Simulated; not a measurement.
# Defect states of Al on the Ga site in GaP, part 2 of 2

Aim: see whether Al on the Ga site in GaP puts levels into the gap, and how many-body corrections move them.

LDA, HSE06 and G0W0 in a supercell, plane waves, PAW. Known limits of the many-body steps: not at the basis limit; no spin-orbit coupling.

So far. Step 3 (The perfect supercell: G0W0): The gap on the mesh goes from 1.50 eV to 1.99 eV, a correction of +0.49 eV. Between the two edge states, bare exchange in place of the xc potential would open the gap by 5.58 eV, and correlation takes back 5.08 eV. Step 4 (The perfect supercell: HSE06): The gap stands +0.79 eV against LDA.

## 7. The defect cell: G0W0, 2×2×2 mesh, 770 empty bands, screening to 90 eV, PAW set soft_1 files

This step: G0W0 on LDA, plane waves, PAW; PAW set soft_1.

File input.yaml:

```yaml
crystal:
  lattice:
    - [-5.4505, 5.4505, -5.4505]
    - [5.4505, 5.4505, 5.4505]
    - [5.4505, -5.4505, -5.4505]
  atoms:
    - { symbol: Al, position: [0.0, 0.0, 0.0] }
    - { symbol: Ga, position: [0.2501456085, 0.5003751911, 0.2501456085] }
    - { symbol: Ga, position: [0.5, 0.0, 0.5] }
    - { symbol: Ga, position: [0.7497704174, 0.4996248089, 0.7497704174] }
    - { symbol: Ga, position: [0.7498543915, 0.2502295826, 0.0] }
    - { symbol: Ga, position: [0.0, 0.7498543915, 0.2502295826] }
    - { symbol: Ga, position: [0.2501456085, 0.2501456085, 0.5003751911] }
    - { symbol: Ga, position: [0.4996248089, 0.7497704174, 0.7497704174] }
    - { symbol: Ga, position: [0.5, 0.5, 0.0] }
    - { symbol: Ga, position: [0.7498543915, 0.0, 0.2502295826] }
    - { symbol: Ga, position: [0.0, 0.5, 0.5] }
    - { symbol: Ga, position: [0.2502295826, 0.0, 0.7498543915] }
    - { symbol: Ga, position: [0.2502295826, 0.7498543915, 0.0] }
    - { symbol: Ga, position: [0.5003751911, 0.2501456085, 0.2501456085] }
    - { symbol: Ga, position: [0.7497704174, 0.7497704174, 0.4996248089] }
    - { symbol: Ga, position: [0.0, 0.2502295826, 0.7498543915] }
    - { symbol: P, position: [0.0, 0.2506248772, 0.0] }
    - { symbol: P, position: [0.2500683679, 0.7501930911, 0.2500683679] }
    - { symbol: P, position: [0.4998752768, 0.2498069089, 0.4998752768] }
    - { symbol: P, position: [0.7493751228, 0.7493751228, 0.7493751228] }
    - { symbol: P, position: [0.7499316321, 0.5001247232, 0.0] }
    - { symbol: P, position: [0.0, 0.0, 0.2506248772] }
    - { symbol: P, position: [0.2498069089, 0.4998752768, 0.4998752768] }
    - { symbol: P, position: [0.5001247232, 0.0, 0.7499316321] }
    - { symbol: P, position: [0.5001247232, 0.7499316321, 0.0] }
    - { symbol: P, position: [0.7501930911, 0.2500683679, 0.2500683679] }
    - { symbol: P, position: [0.0, 0.7499316321, 0.5001247232] }
    - { symbol: P, position: [0.2500683679, 0.2500683679, 0.7501930911] }
    - { symbol: P, position: [0.2506248772, 0.0, 0.0] }
    - { symbol: P, position: [0.4998752768, 0.4998752768, 0.2498069089] }
    - { symbol: P, position: [0.7499316321, 0.0, 0.5001247232] }
    - { symbol: P, position: [0.0, 0.5001247232, 0.7499316321] }
kpoints:
  mp_grid: { grid: [2, 2, 2] }
hamiltonian:
  xc: lda
  pseudopotentials: { kind: paw, paw: { folder: soft_1 }, xc_functional: pbe }
scf:
  occupations: { method: fixed }
gw:
  n_empty_bands: 770
  ecut_chi: 90.0
  qp_bands: [v5, c5]
  screening: { model: contour_deformation }
```

The run is started by

```console
> dft run input.yaml --threads 4 --pin off --max-ram 17510MiB --backend cpu --events-out ev --progress --plain --runs-dir out
```

Numbers of over 12 decimals in the logs are rounded to 6 here.

Output:

```text
[...]
Crystal: 32 atoms, lattice volume = 647.693 Å³
Basis set: ecut = 420 eV, 12623 PW (Γ)
Bands: 171, of which v1, the nominal top of the filled ones, is band 139 counted from 1 (138 counted from 0)
Symmetry: 24 space group operations
[...]
k-points: 3 of 8
[...]
SCF iter   1: F=—  HF=-67749.519046 eV  |F-HF|=—  |Δ(HF+E_count)|=         —  Δρ=4.36e-2  dr2=1.05e1  ethr=3.10e-3  ⟨swp⟩=6.0  Hψ=1743  notcnv=0  defer=83
[...]
SCF iter  10: F=-67746.369728 eV  HF=-67746.369728 eV  |F-HF|=9.78e-9  |Δ(HF+E_count)|=   2.39e-7  Δρ=1.26e-6  dr2=1.13e-8  ethr=3.60e-11  ⟨swp⟩=16.7  Hψ=2862  notcnv=0
SCF 1 converged in 10 iterations: F = -67746.369728 eV  dr2 = 1.13e-8
[...]
WARN: eigensolver did not converge (k=0): 2 band(s) unlocked after 6 eigensolves, warm-restarted (20 sweeps on the last) at ethr=1.36e-11 eV (storage-precision floor; scheduled 1.00e-12 eV) (lowest unlocked band 911, counted from 0; max residual 1.43e-3 eV among the unlocked bands, 1.43e-3 eV over every band; other slots of this pass that fall short are told together in one closing line; warning suppressed until the next SCF loop or pass starts)
G₀W₀ screening: q 1/3
[... further progress lines ...]
[...]
SCF converged after 10 iterations
Free energy (F): -67746.369728 eV
[...]
Internal energy: -67746.369728 eV  (E = F + TS)
E sigma→0 (E₀):  -67746.369728 eV
Fermi energy:    6.706696 eV
[...]
--- Band table (eV) ---
  k-point 0: bands = [... 135 lower, 5.5275, 6.7067, 6.7067, 6.7067, 8.1996, 8.1996, 8.1996, 8.3639, ... 28 higher]
  k-point 1: bands = [... 135 lower, 5.3390, 5.3768, 6.4253, 6.4598, 8.7378, 8.7733, 9.2847, 9.3091, ... 28 higher]
  k-point 2: bands = [... 135 lower, 5.5969, 5.6103, 5.6103, 5.6103, 8.2196, 8.2196, 8.2196, 8.3956, ... 28 higher]
[...]
band pass: the eigensolver left bands unlocked in 1 slot; of largest residual, k=0: 1 band unlocked, the lowest band 912 (counted from 1), max residual 1.43e-3 eV over all its bands; `*` marks the rows of those k-points, and any row can be off: every row's sums read bands of every k-point
[...]
0   135      5.5275   -16.4267     1.7626   -14.5042  0.7543     5.3672     5.3676  root *
     0   136      5.5275   -16.4267     1.7626   -14.5042  0.7543     5.3672     5.3676  root *
     0   137      6.7067   -17.0364     1.4220   -15.4946  0.7607     6.5867     6.5869  root *
     0   138      6.7067   -17.0364     1.4220   -15.4946  0.7607     6.5867     6.5869  root *
     0   139      6.7067   -17.0364     1.4220   -15.4946  0.7607     6.5867     6.5869  root *
     0   140      8.1996    -6.8398    -3.6631   -10.8879  0.7873     8.5867     8.5847  root *
     0   141      8.1996    -6.8398    -3.6631   -10.8879  0.7873     8.5867     8.5847  root *
     0   142      8.1996    -6.8398    -3.6631   -10.8879  0.7873     8.5867     8.5847  root *
     0   143      8.3639    -7.8320    -3.7207   -12.1146  0.7804     8.9304     8.9258  root *
     0   144      8.3639    -7.8320    -3.7207   -12.1146  0.7804     8.9304     8.9258  root *
     1   135      5.3131   -16.2485     1.8355   -14.2371  0.7522     5.1368     5.1373  root
     1   136      5.3390   -15.8853     1.7079   -14.0206  0.7537     5.1819     5.1823  root
     1   137      5.3768   -15.9403     1.7023   -14.0784  0.7537     5.2168     5.2172  root
     1   138      6.4253   -16.8427     1.5129   -15.1998  0.7590     6.2951     6.2954  root
     1   139      6.4598   -16.9429     1.4803   -15.3432  0.7599     6.3402     6.3404  root
     1   140      8.7378    -7.2630    -3.8133   -11.5813  0.7812     9.2467     9.2428  root
     1   141      8.7733    -7.4590    -3.8152   -11.7837  0.7817     9.2867     9.2827  root
     1   142      9.2847    -8.9901    -3.8553   -13.5099  0.7718     9.9564     9.9491  root
     1   143      9.3091    -9.1883    -3.8684   -13.7427  0.7713    10.0029     9.9951  root
     1   144      9.3306    -9.2647    -3.8693   -13.8187  0.7712    10.0231    10.0153  root
     2   135      5.5969   -16.5165     1.7680   -14.5921  0.7547     5.4401     5.4404  root
     2   136      5.5969   -16.5165     1.7680   -14.5921  0.7547     5.4401     5.4404  root
     2   137      5.6103   -16.5468     1.7647   -14.6255  0.7549     5.4533     5.4537  root
     2   138      5.6103   -16.5468     1.7647   -14.6255  0.7549     5.4533     5.4537  root
     2   139      5.6103   -16.5468     1.7647   -14.6255  0.7549     5.4533     5.4537  root
     2   140      8.2196    -9.3965    -3.7159   -13.8445  0.7780     8.9598     8.9517  root
     2   141      8.2196    -9.3965    -3.7159   -13.8445  0.7780     8.9598     8.9517  root
     2   142      8.2196    -9.3965    -3.7159   -13.8445  0.7780     8.9598     8.9517  root
     2   143      8.3956    -9.1810    -3.7517   -13.6403  0.7778     9.1109     9.1033  root
     2   144      8.7596    -7.5970    -3.7627   -11.9404  0.7806     9.3453     9.3402  root
```

The job ended after 12 min (4 threads of Arm Neoverse V1, shared host; peak memory 7.2 GiB).

Numbers from this step:

```yaml
bands_summed: 909
rpa_eps_infinity_on_this_mesh_eigenvalues: 12.01, 12.01, 12.01
plane_waves_in_the_screening_matrix: 1253
q_points_in_the_mesh: 8
g0w0_highest_filled_to_lowest_empty_level: 1.998 eV
k_of_the_highest_filled_level: 0, 0, 0
k_of_the_lowest_empty_level: 0, 0, 0
the_same_at_the_start: 1.493 eV
z_of_the_highest_filled_level: 0.7607
z_of_the_lowest_empty_level: 0.7873
least_direct_g0w0_gap_on_the_computed_points: 1.998 eV
```

The gap on the mesh goes from 1.49 eV to 2.00 eV, a correction of +0.50 eV. Between the two edge states, bare exchange in place of the xc potential would open the gap by 5.59 eV, and correlation takes back 5.09 eV.

Limits: finite bands, cutoff and mesh; no spin-orbit coupling. v1 is the top filled band, c1 the lowest empty one. Levels before and after the correction, in eV, zero at the valence-band top of each column:

|  | conduction bottom | valence top |
| --- | --- | --- |
| Kohn-Sham | 1.49 | 0.00 |
| G0W0 | 2.00 | 0.00 |

|  | level | occupation | energy (eV) |
| --- | --- | --- | --- |
| Kohn-Sham | Γ v5-v4 | 2 | -1.179 |
| Kohn-Sham | Γ v3-v1 | 2 | 0.000 |
| Kohn-Sham | Γ c1-c3 | 0 | 1.493 |
| Kohn-Sham | Γ c4-c5 | 0 | 1.657 |
| G0W0 | Γ v5-v4 | 2 | -1.219 |
| G0W0 | Γ v3-v1 | 2 | 0.000 |
| G0W0 | Γ c1-c3 | 0 | 1.998 |
| G0W0 | Γ c4-c5 | 0 | 2.339 |

## 8. The defect cell: HSE06

This step: DFT, HSE06, plane waves, PAW; PAW set soft_1.

Changes to input.yaml since step 7:

```diff
@@ -41,10 +41,8 @@
 hamiltonian:
-  xc: lda
-  pseudopotentials: { kind: paw, paw: { folder: soft_1 }, xc_functional: pbe }
+  xc: hse06
+  pseudopotentials: { kind: paw, paw: { folder: soft_1 } }
 scf:
   occupations: { method: fixed }
-gw:
-  n_empty_bands: 770
-  ecut_chi: 90.0
-  qp_bands: [v5, c5]
-  screening: { model: contour_deformation }
+  n_extra_bands: 7
+output:
+  eigenvalues: true
```

Output:

```text
[...]
Crystal: 32 atoms, lattice volume = 647.693 Å³
Basis set: ecut = 420 eV, 12623 PW (Γ)
Bands: 146, of which v1, the nominal top of the filled ones, is band 139 counted from 1 (138 counted from 0)
Symmetry: 24 space group operations
[...]
k-points: 3 of 8
[...]
SCF iter   1: F=—  HF=-69389.071222 eV  |F-HF|=—  |Δ(HF+E_count)|=         —  Δρ=4.43e-2  dr2=1.09e1  ethr=1.00e-1  ⟨swp⟩=4.3  Hψ=1369  notcnv=0
[...]
SCF iter   7: F=-69387.654098 eV  HF=-69387.654130 eV  |F-HF|=3.25e-5  |Δ(HF+E_count)|=   5.54e-5  Δρ=1.19e-4  dr2=8.10e-5  ethr=2.84e-7  ⟨swp⟩=4.3  Hψ=1144  notcnv=0
SCF 1 stopped early in 7 iterations: F = -69387.654098 eV  dr2 = 8.10e-5
[...]
Frozen-core exchange: fock
SCF iter   1: F=—  HF=-69404.712961 eV  |F-HF|=—  |Δ(HF+E_count)|=         —  Δρ=1.37e-2  dr2=5.01e-1  ethr=2.91e-7  ⟨swp⟩=9.7  Hψ=3379  notcnv=0
[...]
SCF iter   5: F=-69404.625080 eV  HF=-69404.625080 eV  |F-HF|=4.59e-8  |Δ(HF+E_count)|=   1.13e-6  Δρ=2.98e-6  dr2=7.77e-8  ethr=3.85e-11  ⟨swp⟩=6.0  Hψ=1813  notcnv=0  defer=9
SCF 3 converged in 5 iterations: F = -69404.625080 eV  dr2 = 7.77e-8
[...]
the search or the solves at the SCF's close seem to have found levels that the self-consistency loop had missed (the run counts 1). By its estimate they hold under 1e-12 electrons; where the run keeps them, the occupations were computed again with them
[...]
Free energy (F): -69404.625076 eV
Frozen-core exchange: fock
[...]
Internal energy: -69404.625076 eV  (E = F + TS)
E sigma→0 (E₀):  -69404.625076 eV
Fermi energy:    6.506530 eV
[...]
--- Band table (eV) ---
  k-point 0: bands = [... 135 lower, 5.2525, 6.5065, 6.5065, 6.5065, 8.7929, 8.7929, 8.7929, 9.0514, ... 3 higher]
  k-point 1: bands = [... 135 lower, 5.0890, 5.1288, 6.2053, 6.2477, 9.4108, 9.4496, 10.0345, 10.0924, ... 3 higher]
  k-point 2: bands = [... 135 lower, 5.3194, 5.3339, 5.3339, 5.3339, 9.0278, 9.0278, 9.0278, 9.1901, ... 3 higher]
```

The job ended after 2.6 min (4 threads; peak memory 6.3 GiB; 10 min of CPU time).

This step gave:

| Quantity | Value |
| --- | --- |
| highest filled to lowest empty level | 2.286 eV |
| highest filled level at | k = Γ |
| lowest empty level at | k = Γ |
| least direct gap | 2.286 eV |
| exact-exchange fraction | 0.25 |

The gap stands +0.79 eV against LDA.

## 9. Levels and corrections

Bands near the gap of the defect cell: share of density within 3 Å of the centre, width over the mesh, and mean G0W0 correction less that of v1. Within a degenerate set only the sum of the shares has meaning.

| band | share near centre | LDA width (eV) | mean correction (eV) | Z |
| --- | --- | --- | --- | --- |
| v5 | 0.21 | 0.28 | −0.03 | 0.75 |
| v4 | 0.19 | 0.26 | −0.03 | 0.75 |
| v3 | 0.18 | 1.33 | −0.01 | 0.76 |
| v2 | 0.24 | 1.10 | −0.003 | 0.76 |
| v1 | 0.12 | 1.10 | +0.00 | 0.76 |
| c1 | 0.25 | 0.54 | +0.67 | 0.78 |
| c2 | 0.10 | 0.57 | +0.67 | 0.78 |
| c3 | 0.19 | 1.09 | +0.73 | 0.78 |
| c4 | 0.19 | 0.95 | +0.78 | 0.78 |
| c5 | 0.12 | 0.97 | +0.74 | 0.78 |

| level | gap, perfect (eV) | highest filled to lowest empty, defect cell (eV) |
| --- | --- | --- |
| LDA | 1.50 | 1.49 |
| HSE06 | 2.29 | 2.29 |
| G0W0 | 1.99 | 2.00 |

## 10. Summary of results

```
LDA, defect cell   : 1.49 eV
HSE06, defect cell : 2.29 eV
G0W0, defect cell  : 2.00 eV
G0W0, perfect cell : 1.99 eV
supercell          : 32 atoms, 2×2×2 mesh
known limits       : not at the basis limit; no spin-orbit coupling
```

In words: No band shown gathers strongly near the centre, so the defect puts no clear level into the gap. G0W0 opens the host gap by +0.49 eV and the separation of highest filled and lowest empty level in the defect cell by +0.50 eV. Levels are vertical, at one geometry; charge transition levels would need relaxation in each state. The many-body steps are scalar-relativistic: spin-orbit coupling is not in them.

[Paths, hosts, dates, memory and timing lines, banners, echoed tables and standing remarks are left out of the program output.]

[Logs are printed without paths, hosts, clocks, repeated set-up lines and the standing remarks that a program may print on its own settings, such as how far it seeks lower states.]

[Runs of the session that timed out or met a known fault of the program may be left out.]

[Cells called generated may have been cut or substituted from an entry of the Crystallography Open Database or the Materials Project.]

[Hosts, paths, dates, database ids (printed as entryN), source tags and the programs' standing remarks are cut or masked in the printed files.]
